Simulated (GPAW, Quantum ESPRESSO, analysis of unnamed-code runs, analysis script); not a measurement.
Records of electronic-structure calculations.

## Br_O in Al2O3 (R-3c): levels and formation energies (GPAW)

The cell holds 80 atoms: 32 Al, 47 O and 1 Br. Its edges and angles: a = 10.292 Å, b = 10.292 Å, c = 10.292 Å, α = 55.4°, β = 55.4°, γ = 55.4°. It derives from Al2O3 (space group R-3c). Nearest the centre at fractional (0.625, 0.278, 0.472): Br49 at 0.18 Å, Al53 at 2.18 Å, Al54 at 2.18 Å, Al2 at 2.28 Å, Al41 at 2.29 Å, O16 at 2.54 Å, O80 at 2.54 Å, O18 at 2.68 Å.

| Quantity | Value |
| --- | --- |
| method | GPAW plane-wave PAW DFT, PBEsol; relaxation of all atoms of a defect supercell (and 2 further levels or steps) |
| program | GPAW 26.7.0 and analysis script |
| settings of one run | k points one point (1/4, 1/4, 1/4), mode pw, nbands 201, convergence density: 1e-05, forces: 0.001, cutoff 550 eV, ecut scale 550, cell from relaxed with Quantum ESPRESSO at this level in an earlier run |
| cost | 2 runs, 5.5 min in all on 8 MPI ranks of Arm Neoverse V2, shared host (the runs of this entry) |
| notes | Of the steps between neighbouring charges, (+1/0) (6.22 eV) lies outside the gap. Where such a step puts a carrier into a host band, it costs more at these k-points than at the band edge (no band-filling term is applied), and its value means little; where the carrier stays bound, the too small gap or a large relaxation puts the step outside. Limits: one k-point off the zone centre stands for the whole zone; PBEsol makes the gap too small and tends to spread out bound carriers. |
| gap of the host | 5.98 eV |
| formation energy at charge plus 1, Fermi level at the valence top, the exchanged atoms from their elements | 5.60 eV |

With GPAW, Br_O has no stable level inside the gap between charges 0 and +1 (the lowest state changes at (+1/0) 6.22 eV), in a gap of 5.98 eV. The largest correction, 0.302 eV at charge +1, is 0.227 eV from the point charge and 0.074 eV from the shift.

[Hosts, paths, dates, database ids (printed as entryN), source tags and the programs' standing remarks are cut or masked in the printed files.]

[This study's Quantum ESPRESSO runs used version 7.5.]
